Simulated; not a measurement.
**NiSe (model structure) sheet: optical absorption**

A sheet has no bulk dielectric constant, so the results for NiSe (model structure) are given per area. The cell was made here by substitution or stacking, whether or not such a phase is known.

Method: DFT, PBE, plane-wave PAW, default files, scalar-relativistic, independent-particle optical response without local fields.

## Step 1: The structure

The cell holds 4 atoms: 2 Se and 2 Ni. Cell: a = 3.622 Å, b = 3.622 Å, c = 30.527 Å, α = 90.0°, β = 90.0°, γ = 60.0°. All Te replaced by Se in a single layer of NiTe. Vacuum lies along c. The height across the vacuum is the one that the program set for its solve, not the one typed.

## Step 2: Relaxation

Spectra hang on bond lengths, so the cell is first brought to its minimum.

This step: DFT, PBE, plane-wave PAW, default files, scalar-relativistic, relaxation.

Contents of input.yaml:

```yaml
crystal:
  lattice:
    - [3.62163548, 0.0, 0.0]
    - [1.81081775, 3.13642834, 0.0]
    - [0.0, 0.0, 19.58506201]
  atoms:
    - { symbol: Se, position: [0.0, 0.0, 0.41413379] }
    - { symbol: Se, position: [0.66666667, 0.66666667, 0.58586621] }
    - { symbol: Ni, position: [0.0, 0.0, 0.53399763], spin: 1.0 }
    - { symbol: Ni, position: [0.66666667, 0.66666667, 0.46600237], spin: 1.0 }
  periodic: [true, true, false]
magnetization:
  spin_polarized: true
kpoints:
  mp_grid: { grid: [9, 9, 1] }
scf:
  occupations: { method: fermi_dirac, width: 0.05 }
hamiltonian:
  xc: pbe
  pseudopotentials: { kind: paw }
output:
  forces: true
  stress: true
relax:
  f_tol: 0.02
  max_steps: 50
  cell: {}
```

Command:

```
$ dft run input.yaml --threads 4 --pin off --max-ram 8192MiB --backend cpu --events-out ev --progress --plain --runs-dir out
```

Numbers of over 12 decimals in the logs are rounded to 6 here.

What it wrote:

```text
Warning: crystal.periodic: the lattice vector that does not repeat stood 0.000° off the slab's normal, 19.585 Å along it as the deck builds it. The run solves the slab on a vector along the normal, 30.527 Å long, with every atom where it was (on the deck's vector they left 16.22 Å outside them, and the widest stretch free of ions among them is 1.33 Å). A fractional position that the run reports is one of the run's ce [...]
crystal.periodic: the lattice vector that does not repeat stood 0.000° off the slab's normal, 19.585 Å along it as the deck builds it. The run solves the slab on a vector along the normal, 30.527 Å long, with every atom where it was (on the deck's vector they left 16.22 Å outside them, and the widest stretch free of ions among them is 1.33 Å). A fractional position that the run reports is one of the run's cell, which [...]
Engine: dft, aarch64-unknown-linux-gnu
Pseudopotentials: kind: paw
Pseudopotential: Se, paw, valence charge 16, recommended cutoff 420 eV (normal), Se.paw
Pseudopotential: Ni, paw, valence charge 18, recommended cutoff 420 eV (normal), Ni.paw
Functional definition: PBE
  parameter kappa = 0.804
  parameter beta = 0.066725
  exchange = pbe_x(kappa = kappa, mu = beta*pi^2/3)
  correlation = pbe_c(beta = beta)
Crystal: 4 atoms, lattice volume = 346.754 Å³
Basis set: ecut = 420 eV, 6715 PW (Γ), exchange–correlation on 50×50×432 points (8 copies of the dense FFT grid, shifted against one another)
Bands: 42, of which v1, the nominal top of the filled ones, is band 34 counted from 1 (33 counted from 0)
Symmetry: 12 space group operations
Space group: P-3m1 (ITA 164), of the structure as read, at distance tolerance 7.0e-5 Å
Magnetic group: BNS 164.85 (UNI 1315), of the structure as read, at distance tolerance 7.0e-5 Å
k-points: 12 of 81
Non-local potential: Se, projectors of the file, l = 0: 2, l = 1: 2, l = 2: 3, l = 3: 1
Non-local potential: Ni, projectors of the file, l = 0: 3, l = 1: 2, l = 2: 3, l = 3: 1
PAW form: soft (Blöchl's): semilocal exchange-correlation on the pseudo side does not see the compensation charge
PAW one-centre angular grid: Se, 590 points (default); XC on 64 Gauss nodes
PAW one-centre angular grid: Ni, 590 points (default); XC on 64 Gauss nodes
Initial density: superposition of atomic densities (neutral atoms: chi_scale 0, normalization atom)
Starting moments: Σ|m| = 2 μB on 2 of 4 sites
Initial wavefunctions: pseudopotential atomic-orbital guess
Functional: x = pbe(κ = 0.804, μ = 0.219515), c = pbe(β = 0.066725)
iter 1 solved again at ethr=2.10e-3 eV; its pass at ethr=3.10e-3 eV (dr2=1.43e0 eV) is discarded
SCF iter   1: F=—  HF=-22614.976054 eV  |F-HF|=—  |Δ(HF+E_count)|=         —  Δρ=1.11e-2 (↑7.94e-3 ↓1.11e-2)  dr2=1.46e0  dr2_m=1.42e-1  M=1.614 μB ∫|m|=1.644 μB  β_m=0.30  ethr=2.10e-3  ⟨swp⟩=1.6  Hψ=7652  notcnv=0
Mixer restart at iter 1: flushing history
preconditioner: auto → LDOS  [metal: Δε(μ)=0.037 eV  Ē_g=8.958 eV  σ=0.050 eV  W_gap=0.18  n_scr=50 (ndim 8)  ℏωp=11.3 eV  f_vac=0.772  D(μ)=4.75/eV (n_scr^D=14)]
spin=Collinear: LDOS preconditioning applied to the charge; magnetization (m = ρ↑ − ρ↓) channel mixes plain (no charge-response kernel on spin).
SCF iter   2: F=—  HF=-22616.183197 eV  |F-HF|=—  |Δ(HF+E_count)|=    1.21e0  Δρ=1.06e-2 (↑6.68e-3 ↓1.06e-2)  dr2=4.50e-1  dr2_m=1.73e-1  M=1.485 μB ∫|m|=1.515 μB  β_m=0.57  ethr=2.10e-3  ⟨swp⟩=4.3  Hψ=1937  notcnv=0  defer=12
SCF iter   3: F=—  HF=-22618.242148 eV  |F-HF|=—  |Δ(HF+E_count)|=    2.06e0  Δρ=1.19e-2 (↑1.19e-2 ↓5.19e-3)  dr2=1.11e-1  dr2_m=2.23e-1  M=1.049 μB ∫|m|=1.096 μB  β_m=0.78  ethr=6.62e-4  ⟨swp⟩=5.3  Hψ=2603  notcnv=0  defer=36
SCF iter   4: F=—  HF=-22618.591397 eV  |F-HF|=—  |Δ(HF+E_count)|=         —  Δρ=1.92e-2 (↑1.20e-2 ↓1.92e-2)  dr2=1.20e-1  dr2_m=7.67e-1  M=0.273 μB ∫|m|=0.336 μB  β_m=0.78  ethr=1.63e-4  ⟨swp⟩=4.0  Hψ=2483  notcnv=0  defer=36
SCF iter   5: F=—  HF=-22618.612112 eV  |F-HF|=—  |Δ(HF+E_count)|=   2.07e-2  Δρ=6.74e-3 (↑1.71e-3 ↓6.74e-3)  dr2=1.30e-1  dr2_m=2.46e-2  M=0.079 μB ∫|m|=0.107 μB  β_m=0.84  ethr=1.63e-4  ⟨swp⟩=3.0  Hψ=1551  notcnv=0  defer=36
SCF iter   6: F=—  HF=-22618.558207 eV  |F-HF|=—  |Δ(HF+E_count)|=   5.39e-2  Δρ=2.73e-3 (↑1.79e-3 ↓2.73e-3)  dr2=6.01e-3  dr2_m=1.53e-2  M=0.000 μB ∫|m|=0.031 μB  β_m=0.92  ethr=1.63e-4  ⟨swp⟩=3.2  Hψ=2131  notcnv=0  defer=39
SCF iter   7: F=—  HF=-22618.575088 eV  |F-HF|=—  |Δ(HF+E_count)|=   1.69e-2  Δρ=2.94e-4 (↑2.94e-4 ↓1.42e-4)  dr2=3.01e-4  dr2_m=9.34e-5  M=0.013 μB ∫|m|=0.017 μB  β_m=0.96  ethr=8.84e-6  ⟨swp⟩=3.2  Hψ=2040  notcnv=0  defer=41
SCF iter   8: F=—  HF=-22618.575906 eV  |F-HF|=—  |Δ(HF+E_count)|=   8.19e-4  Δρ=2.71e-4 (↑2.71e-4 ↓8.64e-5)  dr2=1.41e-4  dr2_m=8.73e-5  M=0.006 μB ∫|m|=0.007 μB  β_m=0.84  ethr=4.42e-7  ⟨swp⟩=3.1  Hψ=2030  notcnv=0  defer=41
SCF iter   9: F=—  HF=-22618.575913 eV  |F-HF|=—  |Δ(HF+E_count)|=   6.68e-6  Δρ=9.38e-5 (↑9.38e-5 ↓3.54e-5)  dr2=1.07e-5  dr2_m=1.26e-5  M=0.002 μB ∫|m|=0.002 μB  β_m=0.74  ethr=2.07e-7  ⟨swp⟩=3.0  Hψ=1821  notcnv=0  defer=41
SCF iter  10: F=—  HF=-22618.575912 eV  |F-HF|=—  |Δ(HF+E_count)|=   3.79e-7  Δρ=5.95e-6 (↑4.10e-6 ↓5.95e-6)  dr2=8.44e-8  dr2_m=5.45e-8  M=0.000 μB ∫|m|=0.000 μB  β_m=0.86  ethr=1.58e-8  ⟨swp⟩=3.3  Hψ=2179  notcnv=0  defer=41
SCF iter  11: F=—  HF=-22618.575914 eV  |F-HF|=—  |Δ(HF+E_count)|=   1.27e-6  Δρ=3.54e-6 (↑3.54e-6 ↓1.40e-6)  dr2=4.02e-8  dr2_m=1.08e-8  M=0.000 μB ∫|m|=0.000 μB  β_m=0.84  ethr=1.24e-10  ⟨swp⟩=3.7  Hψ=2308  notcnv=0  defer=41
SCF iter  12: F=—  HF=-22618.575914 eV  |F-HF|=—  |Δ(HF+E_count)|=   6.22e-8  Δρ=8.10e-7 (↑7.69e-7 ↓8.10e-7)  dr2=4.68e-9  dr2_m=3.02e-10  M=0.000 μB ∫|m|=0.000 μB  β_m=0.80  ethr=5.91e-11  ⟨swp⟩=2.6  Hψ=1825  notcnv=0  defer=41
SCF iter  13: F=-22618.575914 eV  HF=-22618.575914 eV  |F-HF|=2.92e-9  |Δ(HF+E_count)|=  2.69e-10  Δρ=1.82e-7 (↑1.82e-7 ↓1.72e-7)  dr2=2.99e-10  dr2_m=1.23e-11  M=0.000 μB ∫|m|=0.000 μB  ethr=6.88e-12  ⟨swp⟩=2.4  Hψ=3877  notcnv=0
WARN: the starting moments were not kept: the SCF closed with an absolute magnetisation of 7.0e-6 μB, where they sum to 2 μB in size (2 sites). That is at most 0.1 of that sum. Measured as dr2_m measures the in/out step, that magnetisation stands 1.0e-11 eV from none, at or under the dr2_threshold of 1.0e-7 eV: it is no larger than a step whose dr2_m would equal this threshold. The system may hold no moment; this SCF [...]
SCF 1 converged in 13 iterations: F = -22618.575914 eV  dr2 = 2.99e-10
[...]
SCF iter   5: F=—  HF=-22618.686425 eV  |F-HF|=—  |Δ(HF+E_count)|=   3.24e-5  Δρ=2.62e-6 (↑2.62e-6 ↓2.61e-6)  dr2=3.39e-8  dr2_m=1.99e-13  M=0.000 μB ∫|m|=0.000 μB  β_m=0.72  ethr=2.84e-10  ⟨swp⟩=2.4  Hψ=1454  notcnv=0  defer=6
SCF iter   6: F=—  HF=-22618.686437 eV  |F-HF|=—  |Δ(HF+E_count)|=   1.15e-5  Δρ=4.78e-7 (↑4.77e-7 ↓4.78e-7)  dr2=1.68e-9  dr2_m=2.69e-14  M=0.000 μB ∫|m|=0.000 μB  β_m=0.75  ethr=4.98e-11  ⟨swp⟩=2.8  Hψ=1777  notcnv=0  defer=6
SCF iter   7: F=—  HF=-22618.686344 eV  |F-HF|=—  |Δ(HF+E_count)|=   9.31e-5  Δρ=4.35e-7 (↑4.32e-7 ↓4.35e-7)  dr2=2.07e-8  dr2_m=4.58e-14  M=0.000 μB ∫|m|=0.000 μB  β_m=0.75  ethr=2.47e-12  ⟨swp⟩=5.8  Hψ=3198  notcnv=0  defer=12
SCF iter   8: F=—  HF=-22618.686344 eV  |F-HF|=—  |Δ(HF+E_count)|=   8.73e-8  Δρ=4.49e-7 (↑4.46e-7 ↓4.49e-7)  dr2=1.99e-8  dr2_m=3.93e-14  M=0.000 μB ∫|m|=0.000 μB  β_m=0.40  ethr=2.47e-12  ⟨swp⟩=1.7  Hψ=1026  notcnv=0  defer=12
SCF iter   9: F=—  HF=-22618.686344 eV  |F-HF|=—  |Δ(HF+E_count)|=   8.64e-9  Δρ=3.65e-7 (↑3.65e-7 ↓3.65e-7)  dr2=1.53e-8  dr2_m=5.67e-14  M=0.000 μB ∫|m|=0.000 μB  β_m=0.28  ethr=2.47e-12  ⟨swp⟩=2.2  Hψ=1416  notcnv=0  defer=12
SCF iter  10: F=—  HF=-22618.686344 eV  |F-HF|=—  |Δ(HF+E_count)|=   1.59e-8  Δρ=2.64e-7 (↑2.64e-7 ↓2.64e-7)  dr2=6.19e-9  dr2_m=5.42e-14  M=0.000 μB ∫|m|=0.000 μB  β_m=0.24  ethr=2.47e-12  ⟨swp⟩=3.0  Hψ=1686  notcnv=0  defer=12
SCF iter  11: F=—  HF=-22618.686344 eV  |F-HF|=—  |Δ(HF+E_count)|=   3.36e-9  Δρ=2.37e-7 (↑2.37e-7 ↓2.37e-7)  dr2=5.20e-9  dr2_m=3.68e-14  M=0.000 μB ∫|m|=0.000 μB  β_m=0.20  ethr=2.47e-12  ⟨swp⟩=1.8  Hψ=1134  notcnv=0  defer=12
SCF iter  12: F=—  HF=-22618.686344 eV  |F-HF|=—  |Δ(HF+E_count)|=   9.97e-8  Δρ=2.08e-7 (↑2.08e-7 ↓2.08e-7)  dr2=3.23e-9  dr2_m=3.78e-14  M=0.000 μB ∫|m|=0.000 μB  β_m=0.19  ethr=2.47e-12  ⟨swp⟩=2.0  Hψ=1358  notcnv=0  defer=14
SCF iter  13: F=—  HF=-22618.686343 eV  |F-HF|=—  |Δ(HF+E_count)|=   2.12e-7  Δρ=1.74e-7 (↑1.74e-7 ↓1.74e-7)  dr2=4.32e-10  dr2_m=3.22e-14  M=0.000 μB ∫|m|=0.000 μB  β_m=0.25  ethr=2.47e-12  ⟨swp⟩=3.0  Hψ=1641  notcnv=0  defer=14
SCF iter  14: F=—  HF=-22618.686343 eV  |F-HF|=—  |Δ(HF+E_count)|=   4.32e-8  Δρ=1.64e-7 (↑1.64e-7 ↓1.64e-7)  dr2=1.40e-10  dr2_m=1.40e-14  M=0.000 μB ∫|m|=0.000 μB  β_m=0.62  ethr=1.00e-12  ⟨swp⟩=2.7  Hψ=1521  notcnv=0  defer=14
SCF iter  15: F=—  HF=-22618.686344 eV  |F-HF|=—  |Δ(HF+E_count)|=   2.96e-7  Δρ=6.78e-8 (↑6.54e-8 ↓6.78e-8)  dr2=3.73e-11  dr2_m=1.49e-14  M=0.000 μB ∫|m|=0.000 μB  β_m=0.46  ethr=1.00e-12  ⟨swp⟩=3.0  Hψ=1499  notcnv=0  defer=14
SCF iter  16: F=—  HF=-22618.686344 eV  |F-HF|=—  |Δ(HF+E_count)|=   6.05e-8  Δρ=3.15e-8 (↑3.13e-8 ↓3.15e-8)  dr2=1.13e-11  dr2_m=3.90e-16  M=0.000 μB ∫|m|=0.000 μB  β_m=0.30  ethr=1.00e-12  ⟨swp⟩=2.0  Hψ=1336  notcnv=0  defer=14
iter 17 met the thresholds in force, and the SCF goes on: an eigenvalue changes by 2.22 meV, over its tolerance of 0.05 meV (output.eigenvalues, Limitations)
SCF iter  17: F=-22618.686344 eV  HF=-22618.686344 eV  |F-HF|=5.01e-9  |Δ(HF+E_count)|=   2.14e-9  Δρ=1.74e-8 (↑1.74e-8 ↓1.70e-8)  dr2=3.36e-12  dr2_m=4.16e-16  M=0.000 μB ∫|m|=0.000 μB  β_m=0.36  ethr=1.00e-12  ⟨swp⟩=6.4  Hψ=4995  notcnv=0
iter 18 met the thresholds in force, and the SCF goes on: an eigenvalue changes by 1.65 meV, over its tolerance of 0.05 meV (output.eigenvalues, Limitations)
SCF iter  18: F=-22618.686344 eV  HF=-22618.686344 eV  |F-HF|=6.90e-9  |Δ(HF+E_count)|=   2.20e-9  Δρ=1.42e-8 (↑1.42e-8 ↓1.40e-8)  dr2=1.70e-12  dr2_m=1.13e-16  M=0.000 μB ∫|m|=0.000 μB  β_m=1.00  ethr=1.00e-12  ⟨swp⟩=4.9  Hψ=4044  notcnv=0
Mixer restart at iter 18: flushing history
SCF iter  19: F=-22618.686344 eV  HF=-22618.686344 eV  |F-HF|=1.71e-10  |Δ(HF+E_count)|=   7.05e-9  Δρ=1.23e-9 (↑1.23e-9 ↓1.18e-9)  dr2=4.24e-14  dr2_m=1.53e-17  M=0.000 μB ∫|m|=0.000 μB  ethr=1.00e-12  ⟨swp⟩=5.0  Hψ=4249  notcnv=0
the starting moments were not kept: the SCF closed with an absolute magnetisation of 6.4e-9 μB, where they sum to 2 μB in size (2 sites). That is at most 0.1 of that sum. Measured as dr2_m measures the in/out step, that magnetisation stands 2.2e-17 eV from none, at or under the dr2_threshold of 2.2e-11 eV: it is no larger than a step whose dr2_m would equal this threshold.
SCF 5 converged in 19 iterations: F = -22618.686344 eV  dr2 = 4.24e-14
relax step   5: F+E_penalty+E_count = -22618.68634368 eV  Δ(F+E_penalty+E_count) = -8.232e-4 eV  max|allowed force component| = 9.822e-3 eV/Å  Δτ_max = 0.0000 Å  P = +0.007 N/m  Ω = 369.774 Å³  fix = [c, alpha, beta]  reactions: c +0.000 N/m  stress off target by 7.17e-3 N/m on what of the cell is left free  SCF on the basis re-selected at this cell (its energy is not comparable with the rows above)  (19 SCF iters)
basis re-selected at this cell: Δ(F+E_penalty+E_count) = -8.232e-4 eV, ΔP = +0.008 N/m vs the last step (what re-selecting the basis moved, of the pressure what is left beyond the Pulay correction that the steps carried, after the strain that the cell walked since its last selection, with what the two solves' SCF thresholds leave and, on support functions, any second-order correction that the steps lacked; it is no m [...]
SCF converged after 19 iterations
an eigenvalue changed by more than its tolerance at an iteration that met the thresholds in force, so the SCF went on 2 times, its first undamped step at iteration 18: the last check found none over its tolerance
Magnetization: 0.0000 μB (34.0000 up, 34.0000 down)
Absolute magnetization: 0.0000 μB (∫|ρ↑−ρ↓|, with the PAW one-centre terms)
Spin contamination: 0.0000 ħ² per cell (⟨S²⟩ above its minimum at these occupations)
Per-site moments (μB) at R_I (Å): [(4.1600541280535344e-10, 0.962018), (4.160053989499478e-10, 0.962018), (1.7817930755961431e-9, 0.962018), (1.7817930847384183e-9, 0.962018)]
Free energy (F): -22618.686344 eV
Harris-Foulkes:  -22618.686344 eV  (|F-HF|=1.71e-10)
Internal energy: -22618.663892 eV  (E = F + TS)
E sigma→0 (E₀):  -22618.675118 eV
Entropy (-TS):   -0.022452 eV (-5.613 meV/atom)
Fermi energy:    -4.728531 eV
--- Per-component energies (eV) ---
  E_band       = -2592.707864
  E_kinetic    = 801.248511
  E_local      = -225125.709516  (includes V_loc(G=0)·N_el)
  E_nonlocal   = 89.025320
  E_hartree    = 111340.539714
  E_xc         = -376.308309
  E_vxc        = -412.819324  (∫ρ·V_xc dr)
  E_paw        = -7089.249926  (= ΣΔE_a)
  E_vpaw       = -625.532050  (= ΣTr[D̂ρ^β])
  E_aug_tail   = -0.000205  (compensation charges beyond the density's cutoff)
  E_ewald      = 97741.790520
  E_smearing   = -0.022452  (= −TS)
  E_closure    = -0.000000  (closes the sum)
  Σ components = -22618.686344   (vs F -22618.686344, Δ=0.00e0)
--- Forces (eV/Å), atoms counted from 1 ---
  atom   1  Se    -0.00000000    -0.00000000    -0.00521700
  atom   2  Se     0.00000000     0.00000000     0.00521700
  atom   3  Ni     0.00000000     0.00000000     0.00982233
  atom   4  Ni    -0.00000000     0.00000000    -0.00982233
  max |Σ_I F_I| component: 1.85e-17 eV/Å
--- 2D stress c σ (N/m, compression-positive) ---
        0.007173      -0.000000       0.000000
       -0.000000       0.007173       0.000000
        0.000000       0.000000       0.000000
  P = ½ c Tr σ = 0.0072 N/m
--- Relaxed structure (4 steps of the walk, 4 accepted, 1 SCFs on fresh bases) ---
  F+E_penalty+E_count = -22618.68634368 eV   max|allowed force component| = 9.822e-3 eV/Å   (the final SCF, on the basis selected at the relaxed cell)
  cell:  # Å, volume = 369.7741 Å³
    - [3.739921, -5.96207013630677e-9, 0]
    - [1.869961, 3.238867, 0]
    - [0, 0, 30.526780]
  atoms:
    - { symbol: Se, position: [-2.6984585795676858e-18, 3.585095176792229e-17, 0.267846] }
    - { symbol: Se, position: [0.666667, 0.666667, 0.373724] }
    - { symbol: Ni, position: [-2.6984585795676858e-18, 3.585095176792229e-17, 0.344855] }
    - { symbol: Ni, position: [0.666667, 0.666667, 0.296715] }
```

The job ended after 48 s (4 threads of Arm Neoverse V1, shared host; peak memory 0.98 GiB; 3 min of CPU time).

With the open boundary the program solves in a cell lengthened to 30.5 Å along the normal; volumes below are of that cell.

Step by step:

| step | energy less that of the first step (eV) | largest force component (eV/Å) | volume (Å³) |
| --- | --- | --- | --- |
| 1 | 0.0000 | 0.7159 | 346.75 |
| 2 | -0.0668 | 0.4249 | 355.54 |
| 3 | -0.1094 | 0.0412 | 369.48 |
| 4 | -0.1096 | 0.0096 | 369.77 |
| 5* | -0.1104 | 0.0098 | 369.77 |

Relaxation steps marked * repeat the geometry before them on a plane-wave basis chosen anew for their cell, so energy and pressure can jump there.

Forces are held to the 12 operations that the run works with; a distortion that breaks them can't arise in this run.

| cell as run | before | after | change |
| --- | --- | --- | --- |
| a (Å) | 3.622 | 3.740 | +3.3 % |
| b (Å) | 3.622 | 3.740 | +3.3 % |

The atoms that moved most (Å, along periodic axes as changes of fractional coordinates times the final cell, across vacuum about the mean position):

| atom | dx | dy | dz | length |
| --- | --- | --- | --- | --- |
| Ni4 | 0.000 | 0.000 | -0.069 | 0.069 |
| Ni3 | 0.000 | 0.000 | 0.069 | 0.069 |
| Se1 | 0.000 | 0.000 | 0.066 | 0.066 |
| Se2 | 0.000 | 0.000 | -0.066 | 0.066 |

The relaxation ends with a largest force component of 0.0098 eV/Å. No moment survives the cycle: this start ends non-magnetic.

(Part 1 of 2 ends here.)

[Logs are printed without paths, hosts, clocks, repeated set-up lines and the standing remarks that a program may print on its own settings, such as how far it seeks lower states.]

[Hosts, paths, dates, database ids (printed as entryN), source tags and the programs' standing remarks are cut or masked in the printed files.]
